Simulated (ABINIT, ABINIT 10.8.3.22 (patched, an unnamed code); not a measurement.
# Quasiparticle gap of CsCaH3 (Pm-3m) in ABINIT

How does a plane-wave GW calculation on CsCaH3 (Pm-3m) run from the first input to the gap?

Calculated with ABINIT 10.8.3.22 (patched build); LDA and many-body steps on it, plane waves.

## 1. The starting structure

Symmetry: Pm-3m, No. 221, cubic system. Conventional cell: a = 4.621 Å, b = 4.621 Å, c = 4.621 Å, α = 90.00°, β = 90.00°, γ = 90.00°. Cs has 12 H at 3.27 Å nearest. Ca has 6 H at 2.31 Å nearest. H has 2 Ca at 2.31 Å and 8 H at 3.27 Å and 4 Cs at 3.27 Å nearest. Farther neighbours are not listed.

The cell and positions are those that the Materials Project relaxed with its own functionals (PBE, PBE+U or r2SCAN), kept fixed. Spin-orbit coupling is left out unless a step names it.

## 2. Ground state

This step: ABINIT 10.8.3.22 (patched build); DFT, LDA, plane waves, norm-conserving pseudopotentials.

The ground-state density comes first.

The input, run.abi:

```
acell 3*1.0 Angstrom
rprim 
  4.621186000000 0.000000000000 0.000000000000
  0.000000000000 4.621186000000 0.000000000000
  0.000000000000 0.000000000000 4.621186000000
ntypat 3
znucl 55 20 1
natom 5
typat 1 2 3 3 3
xred 
  0.000000000000 0.000000000000 0.000000000000
  0.500000000000 0.500000000000 0.500000000000
  0.500000000000 0.000000000000 0.500000000000
  0.000000000000 0.500000000000 0.500000000000
  0.500000000000 0.500000000000 0.000000000000
pp_dirpath "pseudos"
pseudos "Cs.upf, Ca.upf, H.upf"
ecut 31
ngkpt 4 4 4
nshiftk 1
shiftk 0 0 0
kptopt 1
chksymbreak 0
nband 17
occopt 1
tolvrs 1e-10
nstep 60
prtwf 0
optforces 0
optstress 0
indata_prefix "in"
outdata_prefix "out"
tmpdata_prefix "tmp"
```

Launch:

```
abinit run.abi > log
```

Numbers of over 12 decimals in the logs are rounded to 6 here.

What it wrote:

```text
.Version 10.8.3.22 of ABINIT. v10.8.2 released Aug 2026.

 Symmetries : space group Pm -3 m (#221); Bravais cP (primitive cubic)
================================================================================
 Values of the parameters that define the memory need of the present run
     intxc =       0    ionmov =       0      iscf =       7    lmnmax =       8
     lnmax =       8     mgfft =      45  mpssoang =       4    mqgrid =    3001
     natom =       5  nloc_mem =       1    nspden =       1   nspinor =       1
    nsppol =       1      nsym =      48    n1xccc =    2501    ntypat =       3
    occopt =       1   xclevel =       1
-    mband =          17        mffmem =           1         mkmem =          10
       mpw =        5512          nfft =       91125          nkpt =          10
================================================================================
  Rough estimation (10% accuracy) of disk space for files :
================================================================================

--------------------------------------------------------------------------------
------------- Echo of variables that govern the present computation ------------
--------------------------------------------------------------------------------
 -outvars: echo values of preprocessed input variables --------
            acell      1.8897261259E+00  1.8897261259E+00  1.8897261259E+00 Bohr

      chksymbreak           0
             ecut      3.10000000E+01 Hartree
-          fftalg         112

              ixc       -1012
              kpt      0.00000000E+00  0.00000000E+00  0.00000000E+00
                       2.50000000E-01  0.00000000E+00  0.00000000E+00
                       5.00000000E-01  0.00000000E+00  0.00000000E+00
                       2.50000000E-01  2.50000000E-01  0.00000000E+00
                       5.00000000E-01  2.50000000E-01  0.00000000E+00
                       5.00000000E-01  5.00000000E-01  0.00000000E+00
                       2.50000000E-01  2.50000000E-01  2.50000000E-01
                       5.00000000E-01  2.50000000E-01  2.50000000E-01
                       5.00000000E-01  5.00000000E-01  2.50000000E-01
                       5.00000000E-01  5.00000000E-01  5.00000000E-01
         kptrlatt        4    0    0      0    4    0      0    0    4
          kptrlen      3.49311037E+01
P           mkmem          10
            natom           5
            nband          17
            ngfft          45      45      45
             nkpt          10
            nstep          60
             nsym          48
           ntypat           3
              occ      2.000000  2.000000  2.000000  2.000000  2.000000  2.000000
                       2.000000  2.000000  2.000000  2.000000  2.000000  0.000000
                       0.000000  0.000000  0.000000  0.000000  0.000000
        optforces           0
        optstress           0
            prtwf           0
            rprim      4.6211860000E+00  0.0000000000E+00  0.0000000000E+00
                       0.0000000000E+00  4.6211860000E+00  0.0000000000E+00
[...]
spgroup         221

           tolvrs      1.00000000E-10

             xred      0.0000000000E+00  0.0000000000E+00  0.0000000000E+00
[...]
znucl       55.00000   20.00000    1.00000

================================================================================

 chkinp: Checking input parameters for consistency.

================================================================================
== DATASET  1 ==================================================================
-   mpi_nproc: 1, omp_nthreads: -1 (-1 if OMP is not activated)

--- !DatasetInfo
iteration_state: {dtset: 1, }
dimensions: {natom: 5, nkpt: 10, mband: 17, nsppol: 1, nspinor: 1, nspden: 1, mpw: 5512, }
cutoff_energies: {ecut:  31.0, pawecutdg:  -1.0, }
electrons: {nelect:   2.20000000E+01, charge:   0.00000000E+00, occopt:   1.00000000E+00, tsmear:   1.00000000E-02, }

 Real(R)+Recip(G) space primitive vectors, cartesian coordinates (Bohr,Bohr^-1):
 R(1)=  8.7327759  0.0000000  0.0000000  G(1)=  0.1145111  0.0000000  0.0000000
 R(2)=  0.0000000  8.7327759  0.0000000  G(2)=  0.0000000  0.1145111  0.0000000
 R(3)=  0.0000000  0.0000000  8.7327759  G(3)=  0.0000000  0.0000000  0.1145111
 Unit cell volume ucvol=  6.6597350E+02 bohr^3
 Angles (23,13,12)=  9.00000000E+01  9.00000000E+01  9.00000000E+01 degrees

 getcut: wavevector=  0.0000  0.0000  0.0000  ngfft=  45  45  45
         ecut(hartree)=     31.000   => boxcut(ratio)=   2.01027

--- Pseudopotential description ------------------------------------------------
- Cs Generated using ONCVPSP code by D. R. Hamann
- 55.00000   9.00000  201201                  znucl, zion, pspdat
12 -1012 3 -1 2328                            pspcod,pspxc,lmax,lloc,mmax
     nproj     2     2     2     2
  pspatm : epsatm=   21.68725381
         --- l  ekb(1:nproj) -->
[...]
pspatm: atomic psp has been read  and splines computed

- Ca Generated using ONCVPSP code by D. R. Hamann
- 20.00000  10.00000  180309                  znucl, zion, pspdat
12 -1012 2 -1 1724                            pspcod,pspxc,lmax,lloc,mmax
     nproj     2     2     2     0
  pspatm : epsatm=   12.51424511
         --- l  ekb(1:nproj) -->
[...]
pspatm: atomic psp has been read  and splines computed

- H Generated using ONCVPSP code by D. R. Hamann
-  1.00000   1.00000  180309                  znucl, zion, pspdat
12 -1012 1 -1 1180                            pspcod,pspxc,lmax,lloc,mmax
     nproj     2     1     0     0
  pspatm : epsatm=    0.35439867
         --- l  ekb(1:nproj) -->
[...]
1   -0.275071
 pspatm: atomic psp has been read  and splines computed

   7.75823288E+02                                ecore*ucvol(ha*bohr**3)
--------------------------------------------------------------------------------

_setup2: Arith. and geom. avg. npw (full set) are    5489.672    5489.638

================================================================================

--- !BeginCycle
iteration_state: {dtset: 1, }
solver: {iscf: 7, nstep: 60, nline: 4, wfoptalg: 0, }
tolerances: {tolvrs: 1.00E-10, }

     iter   Etot(hartree)      deltaE(h)  residm     vres2
 ETOT  1  -63.845048698326    -6.385E+01 4.024E-02 2.695E+02
 ETOT  2  -63.913266481335    -6.822E-02 2.058E-02 2.141E+01
 ETOT  3  -63.914972730578    -1.706E-03 4.691E-03 4.317E+00
 ETOT  4  -63.915210542541    -2.378E-04 8.955E-04 1.204E-01
 ETOT  5  -63.915222260303    -1.172E-05 5.826E-04 1.785E-03
 ETOT  6  -63.915222550824    -2.905E-07 4.881E-04 7.850E-05
 ETOT  7  -63.915222566286    -1.546E-08 2.845E-04 1.053E-06
 ETOT  8  -63.915222566842    -5.561E-10 2.483E-04 2.744E-08
 ETOT  9  -63.915222566877    -3.428E-11 1.248E-04 2.655E-09
 ETOT 10  -63.915222566879    -2.494E-12 1.334E-04 4.592E-11

 At SCF step   10       vres2   =  4.59E-11 < tolvrs=  1.00E-10 =>converged.

--- !ResultsGS
iteration_state: {dtset: 1, }
comment   : Summary of ground state results
lattice_vectors:
- [  8.7327759,   0.0000000,   0.0000000, ]
- [  0.0000000,   8.7327759,   0.0000000, ]
- [  0.0000000,   0.0000000,   8.7327759, ]
lattice_lengths: [   8.73278,    8.73278,    8.73278, ]
lattice_angles: [ 90.000,  90.000,  90.000, ] # degrees, (23, 13, 12)
lattice_volume:   6.6597350E+02
convergence: {deltae: -2.494E-12, res2:  4.592E-11, residm:  1.334E-04, diffor:  0.000E+00, }
etotal    :  -6.39152226E+01
entropy   :   0.00000000E+00
fermie    :   5.12095198E-02
cartesian_stress_tensor: null
pressure_GPa: null
xred      :
- [  0.0000E+00,   0.0000E+00,   0.0000E+00, Cs]
- [  5.0000E-01,   5.0000E-01,   5.0000E-01, Ca]
- [  5.0000E-01,   0.0000E+00,   5.0000E-01,  H]
- [  0.0000E+00,   5.0000E-01,   5.0000E-01,  H]
- [  5.0000E-01,   5.0000E-01,   0.0000E+00,  H]
cartesian_forces: null
force_length_stats: {min: null, max: null, mean: null, }

 Integrated electronic density in atomic spheres:
 ------------------------------------------------
 Atom  Sphere_radius  Integrated_density
[...]
================================================================================

 ----iterations are completed or convergence reached----

 Mean square residual over all n,k,spin=   22.168E-07; max=  13.339E-05
 reduced coordinates (array xred) for    5 atoms
       0.000000000000      0.000000000000      0.000000000000
       0.500000000000      0.500000000000      0.500000000000
       0.500000000000      0.000000000000      0.500000000000
       0.000000000000      0.500000000000      0.500000000000
       0.500000000000      0.500000000000      0.000000000000
 rms dE/dt=  0.0000E+00; max dE/dt=  0.0000E+00; dE/dt below (all hartree)
    1       0.000000000000      0.000000000000      0.000000000000
    2       0.000000000000      0.000000000000      0.000000000000
    3       0.000000000000      0.000000000000      0.000000000000
    4       0.000000000000      0.000000000000      0.000000000000
    5       0.000000000000      0.000000000000      0.000000000000

 cartesian coordinates (angstrom) at end:
    1      0.000000     0.000000     0.000000
    2      2.310593     2.310593     2.310593
    3      2.310593     0.000000     2.310593
    4      0.000000     2.310593     2.310593
    5      2.310593     2.310593     0.000000
 length scales=  1.889726125908  1.889726125908  1.889726125908 bohr
              =  1.000000000000  1.000000000000  1.000000000000 angstroms
 prteigrs : about to open file out_EIG
 Fermi (or HOMO) energy (hartree) =   0.05121   Average Vxc (hartree)=  -0.31350
 Eigenvalues (hartree) for nkpt=  10  k points:
 kpt#   1, nband= 17, wtk=  0.01563, kpt=  0.0000  0.0000  0.0000 (reduced coord)
  -1.36920   -0.69136   -0.67997   -0.67997   -0.67997   -0.20090   -0.20090   -0.20090
  -0.05192    0.02667    0.02667    0.24832    0.24832    0.24832    0.28335    0.28335
   0.31159
 prteigrs : prtvol=0 or 1, do not print more k-points.

--- !EnergyTerms
iteration_state     : {dtset: 1, }
comment             : Components of total free energy in Hartree
kinetic             :  1.99322127559892E+01
hartree             :  1.30347472751295E+01
xc                  : -1.51316707034036E+01
Ewald energy        : -4.04864643126686E+01
psp_core            :  1.16494618369918E+00
local_psp           : -4.87161103033824E+01
non_local_psp       :  6.28711653775761E+00
total_energy        : -6.39152225668792E+01
total_energy_eV     : -1.73922180826519E+03
band_energy         : -9.30929150231175E+00

== END DATASET(S) ==============================================================
================================================================================

 -outvars: echo values of variables after computation  --------
           etotal     -6.3915222567E+01
            nband          17
             nkpt          10
          spgroup         221
 [... the other variables as echoed above ...]

 Calculation completed.
```

Run time: 23 s. Hardware: 1 MPI rank of Arm Neoverse V2, shared host; peak memory 0.09 GiB.

This step gave:

```yaml
total_energy: -1739.2218 eV
gap: 2.810 eV
k_of_the_valence_top: 0.5, 0.5, 0
k_of_the_conduction_bottom: 0.5, 0.5, 0
least_direct_gap: 2.810 eV
```

The gap is direct, at (0.500, 0.500, 0.000).

(Part 1 of 3 ends here.)

[Paths, hosts, dates, memory and timing lines, banners, echoed tables and standing remarks are left out of the program output.]

[Logs are printed without paths, hosts, clocks, repeated set-up lines and the standing remarks that a program may print on its own settings, such as how far it seeks lower states.]

[Runs of the session that timed out or met a known fault of the program may be left out.]

[Hosts, paths, dates, database ids (printed as entryN), source tags and the programs' standing remarks are cut or masked in the printed files.]

[G0W0 gaps are taken among the corrected bands and points alone; a level outside them can change the order at an edge.]

[Where the unnamed code stands beside ABINIT at settings called matched, ABINIT's density can come from a denser mesh and the files from another edition; pairs whose starting gaps differed by over 0.03 eV were left out, so agreement reads better than it is.]
